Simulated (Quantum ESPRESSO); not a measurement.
# MoSe2 (P6_3/mmc): functionals and potentials for phonons, part 5 of 6

Aim: how far do the phonons of MoSe2 (P6_3/mmc) hang on the functional and the potentials?

Quantum ESPRESSO 7.5; DFT LDA, scalar-relativistic, plane waves, GBRV ultrasoft pseudopotentials.

So far, highest mode moved by the LO-TO term (cm⁻¹): step 7 (the LO-TO splitting (1 0 0)) 294; step 8 (q direction 0×0×1) 356; step 9 (q direction 1×1×1) 354; step 16 (PBE GBRV ultrasoft, cell volume +22.8 %, q direction 0×0×1) 343.

The database entry behind the starting cell has ideal inner coordinates that were not refined, so it need not match the best structure at ambient conditions.

**17. Relaxing the cell and atoms, PBEsol, GBRV ultrasoft**

The potential files change with the level, under the same file names as before.

This step: DFT PBEsol, scalar-relativistic, plane waves, GBRV ultrasoft pseudopotentials (Quantum ESPRESSO 7.5).

relax.in reads:

```
 &control
    calculation='vc-relax',
    prefix='x',
    outdir='./tmp',
    pseudo_dir='./pseudo',
    tprnfor=.true.,
    tstress=.true.,
    forc_conv_thr=2.0d-05,
    etot_conv_thr=1.0d-07,
    nstep=40,
 /
 &system
    ibrav=0,
    nat=6,
    ntyp=2,
    ecutwfc=48,
    ecutrho=288.0,
    occupations='fixed',
    nbnd=28,
 /
 &electrons
    conv_thr=1.0d-11,
    mixing_beta=0.7,
    electron_maxstep=100,
 /
 &ions
 /
 &cell
    press_conv_thr=0.2,
 /
ATOMIC_SPECIES
 Mo     95.9500  Mo.upf
 Se     78.9710  Se.upf
CELL_PARAMETERS angstrom
     3.246692976    0.000000000    0.000000000
    -1.623346488    2.811718595    0.000000000
     0.000000000    0.000000000   12.699318726
ATOMIC_POSITIONS crystal
 Mo     0.333333333   0.666666667   0.250000000
 Mo     0.666666667   0.333333333   0.750000000
 Se     0.333333333   0.666666667   0.619388818
 Se     0.666666667   0.333333333   0.119388818
 Se     0.333333333   0.666666667   0.880611182
 Se     0.666666667   0.333333333   0.380611182
K_POINTS automatic
 6 6 2 0 0 0
```

Command:

```
OMP_NUM_THREADS=1 mpirun -n 4 pw.x -nk 4 -in relax.in > relax.out
```

The log of the run:

```text
[banners, grids, parts of the stress and lines that vanish by symmetry left out]
[banner, memory and clock lines left out]
Program PWSCF v.7.5

[...]
kinetic-energy cutoff     =      48.0000  Ry
     charge density cutoff     =     288.0000  Ry
     scf convergence threshold =      1.0E-11
[...]
energy convergence thresh.=      1.0E-07
     force convergence thresh. =      2.0E-05
     press convergence thresh. =      2.0E-01
     Exchange-correlation= SLA  PW   PSX  PSC
                           (   1   4  10   8   0   0   0)
[...]
24 Sym. Ops., with inversion, found (12 have fractional translation)
[...]
number of k points=    14
[...]
End of self-consistent calculation
[...]
highest occupied, lowest unoccupied level (ev):    11.2058   11.9588
!    total energy              =    -452.21196124 Ry
[...]
number of k points=    14
[...]
c_bands:  1 eigenvalues not converged
     c_bands:  1 eigenvalues not converged
     c_bands:  2 eigenvalues not converged
[...]
End of self-consistent calculation
[...]
highest occupied, lowest unoccupied level (ev):    10.4792   11.3649
!    total energy              =    -452.21395977 Ry
[...]
convergence has been achieved in  18 iterations
[...]
atom    1 type  1   force =     0.00000000    0.00000000   -0.00000000
     atom    2 type  1   force =    -0.00000000   -0.00000000   -0.00000000
     atom    3 type  2   force =    -0.00000000   -0.00000000    0.00000784
     atom    4 type  2   force =    -0.00000000    0.00000000    0.00000784
     atom    5 type  2   force =     0.00000000   -0.00000000   -0.00000784
     atom    6 type  2   force =     0.00000000    0.00000000   -0.00000784
     Total force =     0.000016     Total SCF correction =     0.000000
[...]
total   stress  (Ry/bohr**3)                   (kbar)     P=        0.09
[...]
XML data file, charge density, pseudopotentials, collected wavefunctions
```

Wall time 4.8 min (4 MPI ranks of Arm Neoverse V1, shared host).

Relaxation path:

```
step  energy less that of the first step (eV)  largest force (eV/Å)  pressure (GPa)  volume (Å³)
   1                                   0.0000                0.1805            2.53       115.93
   2                                  -0.0141                0.0975            0.35       117.43
   3                                  -0.0154                0.0982            0.17       117.74
   4                                  -0.0168                0.0813            0.06       118.07
   5                                  -0.0182                0.0543           -0.03       118.49
   6                                  -0.0195                0.0217           -0.09       119.02
   7                                  -0.0208                0.0077           -0.13       119.62
   8                                  -0.0221                0.0251           -0.12       120.20
   9                                  -0.0233                0.0232           -0.06       120.66
  10                                  -0.0237                0.0079           -0.02       120.70
  11                                  -0.0237                0.0011           -0.01       120.62
  12                                  -0.0237                0.0002            0.00       120.57
  13                                  -0.0237                0.0001            0.00       120.56
  14                                  -0.0272                0.0002            0.01       120.56
```

```
conventional cell, symmetrised  before   after  change
                         a (Å)   3.247   3.267  +0.6 %
                         b (Å)   3.247   3.267  +0.6 %
                         c (Å)  12.699  13.046  +2.7 %
              volume (Å³/atom)   19.32   20.09  +4.0 %
```

The atoms that moved most (Å, as changes of fractional coordinates times the final cell):

```
atom     dx     dy      dz  length
 Se3  0.000  0.000   0.039   0.039
 Se5  0.000  0.000  -0.039   0.039
 Se4  0.000  0.000   0.039   0.039
 Se6  0.000  0.000  -0.039   0.039
```

The relaxed structure:

```xyz
6
Lattice="3.2666 0.0000 0.0000 -1.6333 2.8290 0.0000 0.0000 0.0000 13.0461" Properties=species:S:1:pos:R:3 pbc="T T T"
Mo    0.0000    1.8860    3.2615
Mo    1.6333    0.9430    9.7846
Se    0.0000    1.8860    8.1198
Se    1.6333    0.9430    1.5967
Se    0.0000    1.8860   11.4493
Se    1.6333    0.9430    4.9263
```

Read from the output:

- volume per atom: 20.09 Å³
- pressure: 0.008667 GPa
- gap on the k-mesh: 0.8857 eV

The volume changes by +4.0 % from the cell with which this run began.

**18. Ground state, PBEsol, GBRV ultrasoft**

scf.in reads:

```
 &control
    calculation='scf',
    prefix='x',
    outdir='./tmp',
    pseudo_dir='./pseudo',
    tprnfor=.true.,
    tstress=.true.,
 /
 &system
    ibrav=0,
    nat=6,
    ntyp=2,
    ecutwfc=40.0,
    ecutrho=240.0,
    occupations='fixed',
    nbnd=28,
 /
 &electrons
    conv_thr=1.0d-12,
    mixing_beta=0.7,
    electron_maxstep=100,
 /
ATOMIC_SPECIES
 Mo     95.9500  Mo.upf
 Se     78.9710  Se.upf
CELL_PARAMETERS angstrom
     3.266628402    0.000000000    0.000000000
    -1.633314201    2.828983180    0.000000000
     0.000000000    0.000000000   13.046073403
ATOMIC_POSITIONS crystal
 Mo     0.333333333   0.666666667   0.250000000
 Mo     0.666666667   0.333333333   0.750000000
 Se     0.333333333   0.666666667   0.622391418
 Se     0.666666667   0.333333333   0.122391418
 Se     0.333333333   0.666666667   0.877608582
 Se     0.666666667   0.333333333   0.377608582
K_POINTS automatic
 6 6 2 0 0 0
```

Command:

```
OMP_NUM_THREADS=1 mpirun -n 4 pw.x -nk 4 -in scf.in > scf.out
```

The log of the run:

```text
[banners, grids, parts of the stress and lines that vanish by symmetry left out]
[banner, memory and clock lines left out]
Program PWSCF v.7.5

[...]
kinetic-energy cutoff     =      40.0000  Ry
     charge density cutoff     =     240.0000  Ry
     scf convergence threshold =      1.0E-12
[...]
Exchange-correlation= SLA  PW   PSX  PSC
                           (   1   4  10   8   0   0   0)
[...]
24 Sym. Ops., with inversion, found (12 have fractional translation)
[...]
number of k points=    14
[...]
End of self-consistent calculation
[...]
highest occupied, lowest unoccupied level (ev):    10.4797   11.3657
!    total energy              =    -452.21227309 Ry
[...]
convergence has been achieved in  19 iterations
[...]
atom    1 type  1   force =    -0.00000000   -0.00000000    0.00000000
     atom    2 type  1   force =     0.00000000    0.00000000    0.00000000
     atom    3 type  2   force =    -0.00000000    0.00000000    0.00005199
     atom    4 type  2   force =     0.00000000    0.00000000    0.00005199
     atom    5 type  2   force =    -0.00000000    0.00000000   -0.00005199
     atom    6 type  2   force =    -0.00000000   -0.00000000   -0.00005199
     Total force =     0.000104     Total SCF correction =     0.000002
[...]
total   stress  (Ry/bohr**3)                   (kbar)     P=        0.71
[...]
XML data file, charge density, pseudopotentials, collected wavefunctions
```

Wall time 23 s (4 MPI ranks).

Numbers from this step:

* pressure: 0.07100 GPa
* gap on the k-mesh: 0.8860 eV

**19. Zone-centre response, PBEsol, GBRV ultrasoft**

It starts from a fresh copy of the ground state of step 18.

ph.in reads:

```
phonons
 &inputph
    prefix='x',
    outdir='./tmp',
    fildyn='g.dyn',
    tr2_ph=1.0d-18,
    epsil=.true.,
 /
0.000000000000 0.000000000000 0.000000000000
```

Command:

```
OMP_NUM_THREADS=1 mpirun -n 4 ph.x -nk 4 -in ph.in > ph.out
```

The log of the run:

```text
[banners, grids, parts of the stress and lines that vanish by symmetry left out]
[banner, memory and clock lines left out]
Program PHONON v.7.5

[...]
Exchange-correlation= PBESOL
                           (   1   4  10   8   0   0   0)
[...]
kinetic-energy cut-off    =      40.0000  Ry
     charge density cut-off    =     240.0000  Ry
     convergence threshold     =      1.0E-18
[...]
Exchange-correlation= PBESOL
                           (   1   4  10   8   0   0   0)
[...]
q = (   0.0000000   0.0000000   0.0000000 )
     25 Sym.Ops. (with q -> -q+G )
     G cutoff =  231.6587  (  51049 G-vectors)     FFT grid: ( 32, 32,128)
     G cutoff =  154.4392  (  27903 G-vectors)  smooth grid: ( 25, 25,100)
     number of k points=    14
[...]
Mode symmetry, D_6h(6/mmm) point group:
[...]
Dielectric constant
[...]
End of electric fields calculation
          Dielectric constant in cartesian axis
[...]
freq (   11) =       7.222914 [THz] =     240.930493 [cm-1]
     freq (   12) =       7.273024 [THz] =     242.601980 [cm-1]
     freq (   13) =       8.557877 [THz] =     285.460039 [cm-1]
     freq (   14) =       8.557877 [THz] =     285.460040 [cm-1]
     freq (   15) =       8.558778 [THz] =     285.490098 [cm-1]
     freq (   16) =       8.558778 [THz] =     285.490098 [cm-1]
     freq (   17) =      10.499498 [THz] =     350.225559 [cm-1]
     freq (   18) =      10.578922 [THz] =     352.874840 [cm-1]
[...]
Mode symmetry, D_6h(6/mmm) point group:
     freq (   1-   2) =         -2.3  [cm-1]   --> E_1u            I
     freq (   3-   3) =         -0.8  [cm-1]   --> A_2u            I
     freq (   4-   5) =         23.7  [cm-1]   --> E_2g            R
     freq (   6-   6) =         34.0  [cm-1]   --> B_1g
     freq (   7-   8) =        167.2  [cm-1]   --> E_2u
     freq (   9-  10) =        168.5  [cm-1]   --> E_1g            R
     freq (  11-  11) =        240.9  [cm-1]   --> B_2u
     freq (  12-  12) =        242.6  [cm-1]   --> A_1g            R
     freq (  13-  14) =        285.5  [cm-1]   --> E_2g            R
     freq (  15-  16) =        285.5  [cm-1]   --> E_1u            I
     freq (  17-  17) =        350.2  [cm-1]   --> A_2u            I
     freq (  18-  18) =        352.9  [cm-1]   --> B_1g
```

Wall time 15 min (4 MPI ranks); 59 min of CPU time.

Numbers from this step:

```yaml
miss_of_the_charge_sum_rule: 0.03124 e
largest_acoustic_frequency_at_the_zone_centre_before_the_sum_rule: -2.25 cm⁻¹
highest_optical_zone_centre_mode_no_lo_to_term: 352.9 cm⁻¹
lowest_optical_zone_centre_mode: 23.7 cm⁻¹
mean_high_frequency_dielectric_constant: 13.83
largest_born_charge_in_size_third_of_the_trace: 1.602 e
```

Born charge (rows field, columns displacement), before the sum rule (e), principal values of the symmetric part by kind of site:

```
atom  atoms with these values    low  middle   high   mean
 Mo1                        2  -1.90   -1.90  -1.00  -1.60
 Se3                        4   0.49    0.95   0.95   0.80
```

In full for Se3:

```
0.95 0.00 0.00
0.00 0.95 0.00
0.00 0.00 0.49
```

The acoustic modes at Γ come out as far as 2.2 cm⁻¹ from zero, where they should vanish, a small numerical error; the Born charges miss their sum rule by 0.031 e, which is fair.

**20. Zone-centre analysis, PBEsol, GBRV ultrasoft**

dynmat.in reads:

```
 &input
    fildyn='g.dyn',
    asr='crystal',
    fileig='dynmat.eig',
    lperm=.true.,
 /
```

Command:

```
dynmat.x -in dynmat.in > dynmat.out
```

The log of the run:

```text
[banners, grids, parts of the stress and lines that vanish by symmetry left out]
[banner, memory and clock lines left out]
Program DYNMAT v.7.5

     Reading Dynamical Matrix from file g.dyn
     ...Force constants read
     ...epsilon and Z* read
     Acoustic Sum Rule: || Z*(ASR) - Z*(orig)|| =    1.407290E-02
     Acoustic Sum Rule: ||dyn(ASR) - dyn(orig)||=    1.067943E-04
     A direction for q was not specified:TO-LO splitting will be absent

     Polarizability (A^3 units)
     multiply by 0.189495 for Clausius-Mossotti correction
       151.310283   -0.000000    0.000000
        -0.000000  151.310283    0.000000
[...]
IR activities are in (D/A)^2/amu units

# mode   [cm-1]    [THz]      IR
    1     -0.00   -0.0000    0.0000
    2     -0.00   -0.0000    0.0000
[...]
17    350.23   10.4996    0.7683
   18    352.87   10.5789    0.0000

Electronic dielectric permittivity tensor (relative, adimensional)
[...]
... with zone-center polar mode contributions
[...]
0.000000   17.377696   -0.000000
        -0.000000   -0.000000    8.062781

   6) =       1.018562 [THz] =      33.975579 [cm-1]
[end of the log left out, with the tail of the file of modes that dynmat.x writes under the same name]
```

Wall time 0.47 s (1 thread).

Numbers from this step:

| Quantity | Value |
| --- | --- |
| mean static dielectric constant | 14.27 |

Unit eigenvectors of the mass-weighted matrix after the sum rule; no LO-TO term. Modes at Γ, with each element's share of the kinetic energy:

```
mode  frequency (cm⁻¹)  Mo %  Se %
   1               0.0    38    62
   2               0.0    38    62
   3               0.0    38    62
   4              23.7    38    62
   5              23.7    38    62
   6              34.0    38    62
   7             167.2     0   100
   8             167.2     0   100
   9             168.4     0   100
  10             168.4     0   100
  11             240.9     0   100
  12             242.6     0   100
  13             285.5    62    38
  14             285.5    62    38
  15             285.5    62    38
  16             285.5    62    38
  17             350.2    62    38
  18             352.9    62    38
```

With PBEsol and GBRV ultrasoft the highest optical mode lies at 353 cm⁻¹, -1.2 % from the first level, in a cell 4.0 % larger.

**21. Check by a frozen phonon, PBEsol, GBRV ultrasoft**

The atoms are moved along one mode, by 0.015 Å at most in any Cartesian component, and the restoring forces give its frequency without the response code: a check of the response kernel of this functional.

frozen.in reads:

```
 &control
    calculation='scf',
    prefix='x',
    outdir='./tmp',
    pseudo_dir='./pseudo',
    tprnfor=.true.,
 /
 &system
    ibrav=0,
    nat=6,
    ntyp=2,
    ecutwfc=40.0,
    ecutrho=240.0,
    occupations='fixed',
    nbnd=28,
 /
 &electrons
    conv_thr=1.0d-11,
    mixing_beta=0.7,
    electron_maxstep=100,
 /
ATOMIC_SPECIES
 Mo     95.9500  Mo.upf
 Se     78.9710  Se.upf
CELL_PARAMETERS angstrom
     3.266628402    0.000000000    0.000000000
    -1.633314201    2.828983180    0.000000000
     0.000000000    0.000000000   13.046073403
ATOMIC_POSITIONS crystal
 Mo     0.333333333   0.666666667   0.251149771
 Mo     0.666666667   0.333333333   0.748850229
 Se     0.333333333   0.666666667   0.623089977
 Se     0.666666667   0.333333333   0.121692859
 Se     0.333333333   0.666666667   0.878307141
 Se     0.666666667   0.333333333   0.376910023
K_POINTS automatic
 6 6 2 0 0 0
```

Command:

```
OMP_NUM_THREADS=1 mpirun -n 4 pw.x -nk 4 -in frozen.in > frozen.out
```

The log of the run:

```text
[banners, grids, parts of the stress and lines that vanish by symmetry left out]
[banner, memory and clock lines left out]
Program PWSCF v.7.5

[...]
kinetic-energy cutoff     =      40.0000  Ry
     charge density cutoff     =     240.0000  Ry
     scf convergence threshold =      1.0E-11
[...]
Exchange-correlation= SLA  PW   PSX  PSC
                           (   1   4  10   8   0   0   0)
[...]
12 Sym. Ops., with inversion, found
[...]
number of k points=    14
[...]
c_bands:  1 eigenvalues not converged
[...]
End of self-consistent calculation
[...]
highest occupied, lowest unoccupied level (ev):    10.4937   11.3580
!    total energy              =    -452.21110566 Ry
[...]
convergence has been achieved in  19 iterations
[...]
atom    1 type  1   force =     0.00000000   -0.00000000   -0.02562685
     atom    2 type  1   force =     0.00000000    0.00000000    0.02562685
     atom    3 type  2   force =    -0.00000000   -0.00000000   -0.01316597
     atom    4 type  2   force =     0.00000000    0.00000000    0.01245700
     atom    5 type  2   force =     0.00000000   -0.00000000   -0.01245700
     atom    6 type  2   force =     0.00000000    0.00000000    0.01316597
     Total force =     0.044390     Total SCF correction =     0.000012

     XML data file, charge density, pseudopotentials, collected wavefunctions
```

Run time: 23 s. Hardware: 4 MPI ranks; 91 s of CPU time.

Numbers from this step:

| Item | Value |
| --- | --- |
| gap on the k-mesh | 0.8643 eV |
| frequency from the forces | 352.8 cm⁻¹ |
| frequency from linear response | 352.9 cm⁻¹ |

The forces give 352.8 cm⁻¹ against 352.9 cm⁻¹ from linear response after the sum rule.

**22. Check by a frozen phonon, PBEsol, GBRV ultrasoft**

The atoms are moved along one mode, by 0.015 Å at most in any Cartesian component, and the restoring forces give its frequency without the response code: a check of the response kernel of this functional.

Changes to frozen.in since step 21:

```diff
@@ -29,8 +29,8 @@
 ATOMIC_POSITIONS crystal
- Mo     0.333333333   0.666666667   0.251149771
- Mo     0.666666667   0.333333333   0.748850229
- Se     0.333333333   0.666666667   0.623089977
- Se     0.666666667   0.333333333   0.121692859
- Se     0.333333333   0.666666667   0.878307141
- Se     0.666666667   0.333333333   0.376910023
+ Mo     0.337744716   0.666330922   0.250000000
+ Mo     0.662255284   0.333669078   0.750000000
+ Se     0.328909662   0.667003104   0.622391418
+ Se     0.671090338   0.332996896   0.122391418
+ Se     0.328909662   0.667003104   0.877608582
+ Se     0.671090338   0.332996896   0.377608582
 K_POINTS automatic
```

The log of the run:

```text
[banners, grids, parts of the stress and lines that vanish by symmetry left out]
[banner, memory and clock lines left out]
Program PWSCF v.7.5

[...]
kinetic-energy cutoff     =      40.0000  Ry
     charge density cutoff     =     240.0000  Ry
     scf convergence threshold =      1.0E-11
[...]
Exchange-correlation= SLA  PW   PSX  PSC
                           (   1   4  10   8   0   0   0)
[...]
4 Sym. Ops., with inversion, found ( 2 have fractional translation)
[...]
number of k points=    40
[...]
End of self-consistent calculation
[...]
highest occupied, lowest unoccupied level (ev):    10.4798   11.3650
!    total energy              =    -452.21226442 Ry
[...]
convergence has been achieved in  12 iterations
[...]
atom    1 type  1   force =    -0.00011359    0.00000398    0.00000000
     atom    2 type  1   force =     0.00011359   -0.00000398    0.00000000
     atom    3 type  2   force =     0.00009574   -0.00000341    0.00005825
     atom    4 type  2   force =    -0.00009574    0.00000341    0.00005825
     atom    5 type  2   force =     0.00009574   -0.00000341   -0.00005825
     atom    6 type  2   force =    -0.00009574    0.00000341   -0.00005825
     Total force =     0.000276     Total SCF correction =     0.000001

     XML data file, charge density, pseudopotentials, collected wavefunctions
```

It took 36 s on 4 MPI ranks.

Numbers from this step:

```
gap on the k-mesh              : 0.8852 eV
frequency from the forces      : 23.7 cm⁻¹
frequency from linear response : 23.7 cm⁻¹
```

The forces give 23.7 cm⁻¹ against 23.7 cm⁻¹ from linear response after the sum rule.

(Continued in part 6 of 6.)

[Host names and launcher messages were left out of these logs when they were recorded.]

[Logs are printed without paths, hosts, clocks, repeated set-up lines and the standing remarks that a program may print on its own settings, such as how far it seeks lower states.]

[Hosts, paths, dates, database ids (printed as entryN), source tags and the programs' standing remarks are cut or masked in the printed files.]
